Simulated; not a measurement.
# The substitutional impurity Ga_C in C (Fd-3m) at charge −1

How does the lattice of C (Fd-3m) respond to Ga_C at charge −1, and which states lie at the filling edge? The model is a cell of 128 host atoms with 1 C taken out and 1 Ga put in.

Method: plane-wave PAW DFT, PBEsol; relaxation and single points of a defect supercell at fixed charge in a uniform background.

**1. The structure**

The cell holds 128 atoms: 127 C and 1 Ga. Cell: a = 10.052 Å, b = 10.052 Å, c = 10.052 Å, α = 60.0°, β = 60.0°, γ = 60.0°. It derives from C (space group Fd-3m). Nearest the centre at fractional (0.500, 0.500, 0.500): Ga85 at 0.00 Å, C86 at 1.54 Å, C54 at 1.54 Å, C78 at 1.54 Å, C84 at 1.54 Å, C83 at 2.51 Å, C93 at 2.51 Å, C87 at 2.51 Å. The cell carries charge −1.

Screening for the image-charge correction: ε∞ = 5.87, ε0 = 5.87, from a response run on this crystal (DFPT, PBEsol) at that run's own cell.

The cell's shortest repeat is 10.1 Å.

**2. Relaxing the atoms, PBEsol**

Each atom starts 0.05 Å or so off its site in a random direction: a symmetric start keeps its symmetry, and would miss off-centre moves and Jahn–Teller distortions. Forces are taken at one point at (¼, ¼, ¼). The cell holds 1 electron more than the neutral one, with a uniform background that keeps it neutral on the whole.

qm1.relax/input.yaml reads:

```yaml
crystal:
  lattice:
    - [0.0, 7.107606, 7.107606]
    - [7.107606, 0.0, 7.107606]
    - [7.107606, 7.107606, 0.0]
  atoms:
    - { symbol: C, position: [0.0, 0.0, 0.0] }
    - { symbol: C, position: [0.0625, 0.0625, 0.0625] }
[... 19 atom lines left out ...]
    - { symbol: C, position: [0.0625, 0.5625, 0.5625] }
[... 1 atom line left out ...]
    - { symbol: C, position: [0.0625, 0.5625, 0.8125] }
[... 5 atom lines left out ...]
    - { symbol: C, position: [0.0625, 0.8125, 0.5625] }
[... 15 atom lines left out ...]
    - { symbol: C, position: [0.3125, 0.3125, 0.5625] }
    - { symbol: C, position: [0.25, 0.25, 0.75] }
    - { symbol: C, position: [0.3125, 0.3125, 0.8125] }
[... 3 atom lines left out ...]
    - { symbol: C, position: [0.3125, 0.5625, 0.3125] }
    - { symbol: C, position: [0.25, 0.5, 0.5] }
    - { symbol: C, position: [0.3125, 0.5625, 0.5625] }
    - { symbol: C, position: [0.25, 0.5, 0.75] }
    - { symbol: C, position: [0.3125, 0.5625, 0.8125] }
[... 2 atom lines left out ...]
    - { symbol: C, position: [0.25, 0.75, 0.25] }
    - { symbol: C, position: [0.3125, 0.8125, 0.3125] }
    - { symbol: C, position: [0.25, 0.75, 0.5] }
    - { symbol: C, position: [0.3125, 0.8125, 0.5625] }
    - { symbol: C, position: [0.25, 0.75, 0.75] }
[... 6 atom lines left out ...]
    - { symbol: C, position: [0.5625, 0.0625, 0.5625] }
[... 1 atom line left out ...]
    - { symbol: C, position: [0.5625, 0.0625, 0.8125] }
[... 3 atom lines left out ...]
    - { symbol: C, position: [0.5625, 0.3125, 0.3125] }
    - { symbol: C, position: [0.5, 0.25, 0.5] }
    - { symbol: C, position: [0.5625, 0.3125, 0.5625] }
    - { symbol: C, position: [0.5, 0.25, 0.75] }
    - { symbol: C, position: [0.5625, 0.3125, 0.8125] }
[... 1 atom line left out ...]
    - { symbol: C, position: [0.5625, 0.5625, 0.0625] }
    - { symbol: C, position: [0.5, 0.5, 0.25] }
    - { symbol: C, position: [0.5625, 0.5625, 0.3125] }
    - { symbol: Ga, position: [0.5, 0.5, 0.5] }
    - { symbol: C, position: [0.5625, 0.5625, 0.5625] }
    - { symbol: C, position: [0.5, 0.5, 0.75] }
    - { symbol: C, position: [0.5625, 0.5625, 0.8125] }
[... 1 atom line left out ...]
    - { symbol: C, position: [0.5625, 0.8125, 0.0625] }
    - { symbol: C, position: [0.5, 0.75, 0.25] }
    - { symbol: C, position: [0.5625, 0.8125, 0.3125] }
    - { symbol: C, position: [0.5, 0.75, 0.5] }
    - { symbol: C, position: [0.5625, 0.8125, 0.5625] }
[... 7 atom lines left out ...]
    - { symbol: C, position: [0.8125, 0.0625, 0.5625] }
[... 4 atom lines left out ...]
    - { symbol: C, position: [0.75, 0.25, 0.25] }
    - { symbol: C, position: [0.8125, 0.3125, 0.3125] }
    - { symbol: C, position: [0.75, 0.25, 0.5] }
    - { symbol: C, position: [0.8125, 0.3125, 0.5625] }
    - { symbol: C, position: [0.75, 0.25, 0.75] }
[... 3 atom lines left out ...]
    - { symbol: C, position: [0.75, 0.5, 0.25] }
    - { symbol: C, position: [0.8125, 0.5625, 0.3125] }
    - { symbol: C, position: [0.75, 0.5, 0.5] }
[... 5 atom lines left out ...]
    - { symbol: C, position: [0.75, 0.75, 0.25] }
[... 4 atom lines left out ...]
    - { symbol: C, position: [0.8125, 0.8125, 0.8125] }
  host:
    repeats: [4, 4, 4]
    atoms:
      - { symbol: C, position: [0.0, 0.0, 0.0] }
      - { symbol: C, position: [0.25, 0.25, 0.25] }
total_charge: -1
basis:
  ecutwfc: 420
  xc_grid: 2
hamiltonian:
  xc: pbesol
kpoints:
  mp_grid: { grid: [1, 1, 1], shift: [0.25, 0.25, 0.25] }
scf:
  occupations: { method: fixed }
  max_iter: 60
output:
  forces: true
  charged_corrections:
    epsilon: 5.87
    static_epsilon: 5.87
    defect_position: [0.5, 0.5, 0.5]
relax:
  f_tol: 0.02
  max_steps: 80
  random_displacement: { amplitude: 0.05, seed: 3442 }
checkpoint:
  write: "../qm1.relax.run"
  compress: false
  write_wavefunctions: true
  write_every: 100000
```

Run with:

```console
dft run input.yaml --threads 8 --pin off --max-ram 22609MiB --backend cpu --events-out ev --progress --plain --runs-dir out
```

Numbers of over 12 decimals in the logs are rounded to 6 here.

What it wrote:

```text
[... repeated set-up lines and file paths are left out, and long positions are rounded to six places ...]
Engine: dft, aarch64-unknown-linux-gnu
Pseudopotentials: kind: paw
Pseudopotential: C, paw, valence charge 4, recommended cutoff 420 eV (normal), C.paw
Pseudopotential: Ga, paw, valence charge 13, recommended cutoff 420 eV (normal), Ga.paw
Functional definition: PBEsol
  exchange = pbesol_x
  correlation = pbesol_c
Crystal: 128 atoms, lattice volume = 718.125 Å³
Basis set: ecut = 420 eV, 14163 PW (Γ), exchange–correlation on 144×144×144 points (8 copies of the dense FFT grid, shifted against one another)
Bands: 389, of which v1, the nominal top of the filled ones, is band 261 counted from 1 (260 counted from 0)
Symmetry: 1 space group operations
k-points: 1
Non-local potential: C, projectors of the file, l = 0: 2, l = 1: 2, l = 2: 1
Non-local potential: Ga, projectors of the file, l = 0: 2, l = 1: 2, l = 2: 3, l = 3: 1
PAW form: soft (Blöchl's): semilocal exchange-correlation on the pseudo side does not see the compensation charge
PAW frozen core: C, regenerated for the run's functional, and the local potential with it (the file was generated under x = pbe(κ = 0.804, μ = 0.219515), c = pbe(β = 0.066725))
PAW frozen core: Ga, regenerated for the run's functional, and the local potential with it (the file was generated under x = pbe(κ = 0.804, μ = 0.219515), c = pbe(β = 0.066725))
PAW one-centre angular grid: C, 110 points (default); XC on 64 Gauss nodes
PAW one-centre angular grid: Ga, 590 points (default); XC on 64 Gauss nodes
Initial density: superposition of atomic densities (neutral atoms scaled as one to the charged cell's electrons: chi_scale 0, normalization atom), corrected by the library's trained network
Initial wavefunctions: pseudopotential atomic-orbital guess
Functional: x = pbesol(κ = 0.804, μ = 0.123457), c = pbesol(β = 0.046)
SCF iter   1: F=—  HF=-35027.517454 eV  |F-HF|=—  |Δ(HF+E_count)|=         —  Δρ=8.26e-3  dr2=5.84e-1  ethr=1.77e-3  ⟨swp⟩=4.0  Hψ=1316  notcnv=0  defer=122
preconditioner: auto → Resta (q_TF=auto, 2.587 Å⁻¹)  ε∞=4.4  [insulator: Δε(μ)=3.833 eV  Ē_g=17.163 eV  n_scr=180 (ndim 8)  ℏωp=31.7 eV  f_vac=0.000  ε∞_Penn≈4.4]
SCF iter   2: F=—  HF=-35027.383189 eV  |F-HF|=—  |Δ(HF+E_count)|=   1.34e-1  Δρ=4.50e-3  dr2=1.42e-1  ethr=1.12e-4  ⟨swp⟩=2.0  Hψ=402  notcnv=0  defer=126
SCF iter   3: F=—  HF=-35027.337521 eV  |F-HF|=—  |Δ(HF+E_count)|=   4.57e-2  Δρ=6.76e-4  dr2=3.84e-3  ethr=2.72e-5  ⟨swp⟩=3.0  Hψ=493  notcnv=0  defer=126
SCF iter   4: F=—  HF=-35027.336320 eV  |F-HF|=—  |Δ(HF+E_count)|=   1.20e-3  Δρ=2.21e-4  dr2=1.83e-4  ethr=7.35e-7  ⟨swp⟩=2.0  Hψ=636  notcnv=0  defer=126
SCF iter   5: F=—  HF=-35027.336402 eV  |F-HF|=—  |Δ(HF+E_count)|=   8.15e-5  Δρ=1.17e-4  dr2=6.61e-5  ethr=3.52e-8  ⟨swp⟩=2.0  Hψ=531  notcnv=0  defer=126
SCF iter   6: F=-35027.336356 eV  HF=-35027.336359 eV  |F-HF|=3.54e-6  |Δ(HF+E_count)|=   4.25e-5  Δρ=2.61e-5  dr2=2.24e-6  ethr=1.92e-9  ⟨swp⟩=3.0  Hψ=1215  notcnv=0
SCF 1 converged in 6 iterations: F = -35027.336356 eV  dr2 = 2.24e-6
  greatest PAW one-centre occupation: 0.998 electrons in one spin orbital (limit 2), on the Ga atom at site 84 (counted from 0), in its partial waves of l = 2
relax step   1: F+E_penalty+E_count = -35027.33635568 eV  Δ(F+E_penalty+E_count) = +0.000e0 eV  max|allowed force component| = 1.634e1 eV/Å  Δτ_max = 0.0000 Å  (6 SCF iters, dr2 threshold 1.00e-5 eV, accepted)
[... the SCF cycles and remarks between the steps are left out from here to the last step ...]
relax step   2: F+E_penalty+E_count = -35040.09271948 eV  Δ(F+E_penalty+E_count) = -1.276e1 eV  max|allowed force component| = 6.085e0 eV/Å  Δτ_max = 0.1548 Å  (6 SCF iters, dr2 threshold 1.00e-4 eV, accepted)
relax step   3: F+E_penalty+E_count = -35042.91885750 eV  Δ(F+E_penalty+E_count) = -2.826e0 eV  max|allowed force component| = 3.520e-1 eV/Å  Δτ_max = 0.1183 Å  (6 SCF iters, dr2 threshold 1.00e-4 eV, accepted)
relax step   4: F+E_penalty+E_count = -35042.93008414 eV  Δ(F+E_penalty+E_count) = -1.123e-2 eV  max|allowed force component| = 9.230e-2 eV/Å  Δτ_max = 0.0118 Å  (5 SCF iters, dr2 threshold 7.74e-6 eV, accepted)
relax step   5: F+E_penalty+E_count = -35042.93323601 eV  Δ(F+E_penalty+E_count) = -3.152e-3 eV  max|allowed force component| = 4.986e-2 eV/Å  Δτ_max = 0.0036 Å  (4 SCF iters, dr2 threshold 5.32e-7 eV, accepted)
SCF iter   1: F=—  HF=-35042.934955 eV  |F-HF|=—  |Δ(HF+E_count)|=         —  Δρ=1.88e-4  dr2=1.45e-4  ethr=3.57e-7  ⟨swp⟩=4.0  Hψ=734  notcnv=0  defer=126
SCF iter   2: F=—  HF=-35042.934892 eV  |F-HF|=—  |Δ(HF+E_count)|=   6.24e-5  Δρ=9.39e-5  dr2=3.18e-5  ethr=2.77e-8  ⟨swp⟩=2.0  Hψ=443  notcnv=0  defer=119
SCF iter   3: F=—  HF=-35042.934117 eV  |F-HF|=—  |Δ(HF+E_count)|=   7.75e-4  Δρ=1.19e-5  dr2=5.89e-7  ethr=6.10e-9  ⟨swp⟩=2.0  Hψ=475  notcnv=0  defer=119
SCF iter   4: F=—  HF=-35042.934117 eV  |F-HF|=—  |Δ(HF+E_count)|=   2.49e-7  Δρ=3.87e-6  dr2=5.98e-8  ethr=1.92e-11  ⟨swp⟩=5.0  Hψ=1198  notcnv=0
SCF iter   5: F=-35042.934117 eV  HF=-35042.934117 eV  |F-HF|=4.58e-10  |Δ(HF+E_count)|=   4.51e-8  Δρ=1.39e-6  dr2=8.21e-9  ethr=1.15e-11  ⟨swp⟩=4.0  Hψ=1101  notcnv=0
SCF 6 converged in 5 iterations: F = -35042.934117 eV  dr2 = 8.21e-9
relax step   6: F+E_penalty+E_count = -35042.93411686 eV  Δ(F+E_penalty+E_count) = -8.808e-4 eV  max|allowed force component| = 1.293e-2 eV/Å  Δτ_max = 0.0016 Å  (5 SCF iters, accepted)
NSCF: frozen V_eff on 1 k-points
the band table was solved once a step of the walk had ended and its energy, with any forces and stress, was formed, with the checks that follow a solve (1810 applications of the Hamiltonian). They found nothing against the state; [...]
SCF converged after 5 iterations
Free energy (F): -35042.934117 eV
Harris-Foulkes:  -35042.934117 eV  (|F-HF|=4.58e-10)
Internal energy: -35042.934117 eV  (E = F + TS)
E sigma→0 (E₀):  -35042.934117 eV
Fermi energy:    14.314682 eV
--- Per-component energies (eV) ---
  E_band       = 2377.627663
  E_kinetic    = 11939.859797
  E_local      = -9622.014403  (includes V_loc(G=0)·N_el)
  E_nonlocal   = 3830.802568
  E_hartree    = 2631.089935
  E_xc         = -6250.480567
  E_vxc        = -7757.953591  (∫ρ·V_xc dr)
  E_paw        = -14062.074754  (= ΣΔE_a)
  E_vpaw       = -1275.247953  (= ΣTr[D̂ρ^β])
  E_aug_tail   = 0.000929  (compensation charges beyond the density's cutoff)
  E_ewald      = -23513.660363
  E_core_change = 3.542742  (= ΣΔE_core)
  E_smearing   = -0.000000  (= −TS)
  E_closure    = -0.000000  (closes the sum)
  E_deformation_potential = -22.051693  (in the stress; not in F)
  Σ components = -35042.934117   (vs F -35042.934117, Δ=0.00e0)
--- Forces (eV/Å), atoms counted from 1 ---
  atom   1  C     -0.00248739     0.00013599    -0.00040114
  atom   2  C      0.00276092     0.00022011     0.00037487
  [... 51 atoms left out ...]
  atom  54  C      0.00429223     0.00580341     0.00138388
  [... 22 atoms left out ...]
  atom  77  C     -0.00431572     0.00192805    -0.00228025
  atom  78  C      0.00952766    -0.00158548     0.00608787
  atom  79  C     -0.00474816    -0.00122956    -0.00125110
  [... 3 atoms left out ...]
  atom  83  C     -0.00466440    -0.00312766    -0.00025044
  atom  84  C      0.01293057     0.00532667    -0.00094435
  atom  85  Ga    -0.00686666    -0.00322826    -0.00200122
  atom  86  C      0.00754185     0.00144254    -0.00055479
  [... 4 atoms left out ...]
  atom  91  C     -0.00509526    -0.00103949    -0.00267814
  [... 1 atom left out ...]
  atom  93  C     -0.00555010    -0.00394182     0.00070075
  [... 35 atoms left out ...]
  max |Σ_I F_I| component: 3.50e-5 eV/Å
--- Charged-cell corrections in eV (Makov–Payne, q = -1.000 e, ε = 5.870) ---
  F (periodic)     = -35042.934117  (uncorrected; the corrections below are reported, never added to it)
  E_corr1          = +0.395600  (monopole, q²α_M/2εL)
  F Makov-Payne    = -35042.538517  (F + E_corr1; no measured alignment; for a localised charge, not one spread in a band: unchecked)
  no potential alignment in this run, which stands beside a crystal: run the host's input off dft write-host-input, and read the two finished runs by dft place-levels (neither reads a slab, a wire or a sheet, whose cell leaves a vacuum)
--- Band table (eV) ---
  k-point 0: bands = ["-7.9654", "-7.0999", "-6.5520", "-6.5519", [... 381 left out ...] "24.5679", "24.5934", "24.6144", "24.6504"]
--- Relaxed structure (6 steps of the walk, 6 accepted, 0 SCFs on fresh bases) ---
  F+E_penalty+E_count = -35042.93411686 eV   max|allowed force component| = 1.293e-2 eV/Å
  atoms:
    - { symbol: C, position: [0.000279, -0.000353, 0.000110] }
    - { symbol: C, position: [0.062846, 0.062205, 0.062671] }
    [... 51 atoms left out ...]
    - { symbol: C, position: [0.283963, 0.571836, 0.572280] }
    [... 22 atoms left out ...]
    - { symbol: C, position: [0.501853, 0.243679, 0.501684] }
    - { symbol: C, position: [0.572474, 0.283304, 0.572294] }
    - { symbol: C, position: [0.501892, 0.243379, 0.753136] }
    [... 3 atoms left out ...]
    - { symbol: C, position: [0.501857, 0.501223, 0.244140] }
    - { symbol: C, position: [0.572478, 0.571824, 0.283769] }
    - { symbol: Ga, position: [0.500330, 0.499689, 0.500158] }
    - { symbol: C, position: [0.572534, 0.571881, 0.572340] }
    [... 4 atoms left out ...]
    - { symbol: C, position: [0.501891, 0.752672, 0.243847] }
    [... 1 atom left out ...]
    - { symbol: C, position: [0.501911, 0.752445, 0.501755] }
    [... 35 atoms left out ...]
```

Wall time 84 s (8 threads of Arm Neoverse V2, shared host); peak memory 2 GiB; 6.9 min of CPU time.

Relaxation path:

| step | energy less that of the first step (eV) | largest force component (eV/Å) |
| --- | --- | --- |
| 1 | 0.0000 | 16.3353 |
| 2 | -12.7564 | 6.0851 |
| 3 | -15.5825 | 0.3520 |
| 4 | -15.5937 | 0.0923 |
| 5 | -15.5969 | 0.0499 |
| 6 | -15.5978 | 0.0129 |

The atoms that moved most (Å, from the sites as typed, ahead of the random displacement, the mean shift of all atoms taken out):

```
atom      dx      dy      dz  length
 C86   0.138   0.138   0.138   0.239
 C84  -0.137  -0.137   0.137   0.237
 C78  -0.137   0.137  -0.137   0.237
 C54   0.137  -0.137  -0.136   0.237
 C61   0.032  -0.034  -0.024   0.052
 C79  -0.024   0.032  -0.034   0.052
 C55   0.032  -0.024  -0.034   0.052
C109  -0.034   0.032  -0.024   0.052
```

The largest force component ends at 0.0129 eV/Å, within the tolerance of 0.02 eV/Å. The energy fell by 15.60 eV, counted from the randomly displaced start.

Neighbours of Ga85 at the end:

```csv
atom,distance (Å)
C54,1.776
C78,1.776
C84,1.776
C86,1.777
C117,2.557
C87,2.557
C93,2.557
C77,2.558
C83,2.558
C53,2.558
C115,2.560
C109,2.560
C55,2.560
C79,2.560
C91,2.560
C61,2.560
```

[end of part 1 of 2]

[Logs are printed without paths, hosts, clocks, repeated set-up lines and the standing remarks that a program may print on its own settings, such as how far it seeks lower states.]

[Hosts, paths, dates, database ids (printed as entryN), source tags and the programs' standing remarks are cut or masked in the printed files.]

[A defect's name tells the site on which it was built; relaxed atoms can leave that site.]

[For some hosts the program warned that the k-mesh of the response run may be too coarse for force constants and the static dielectric constant; such warnings are not shown here.]
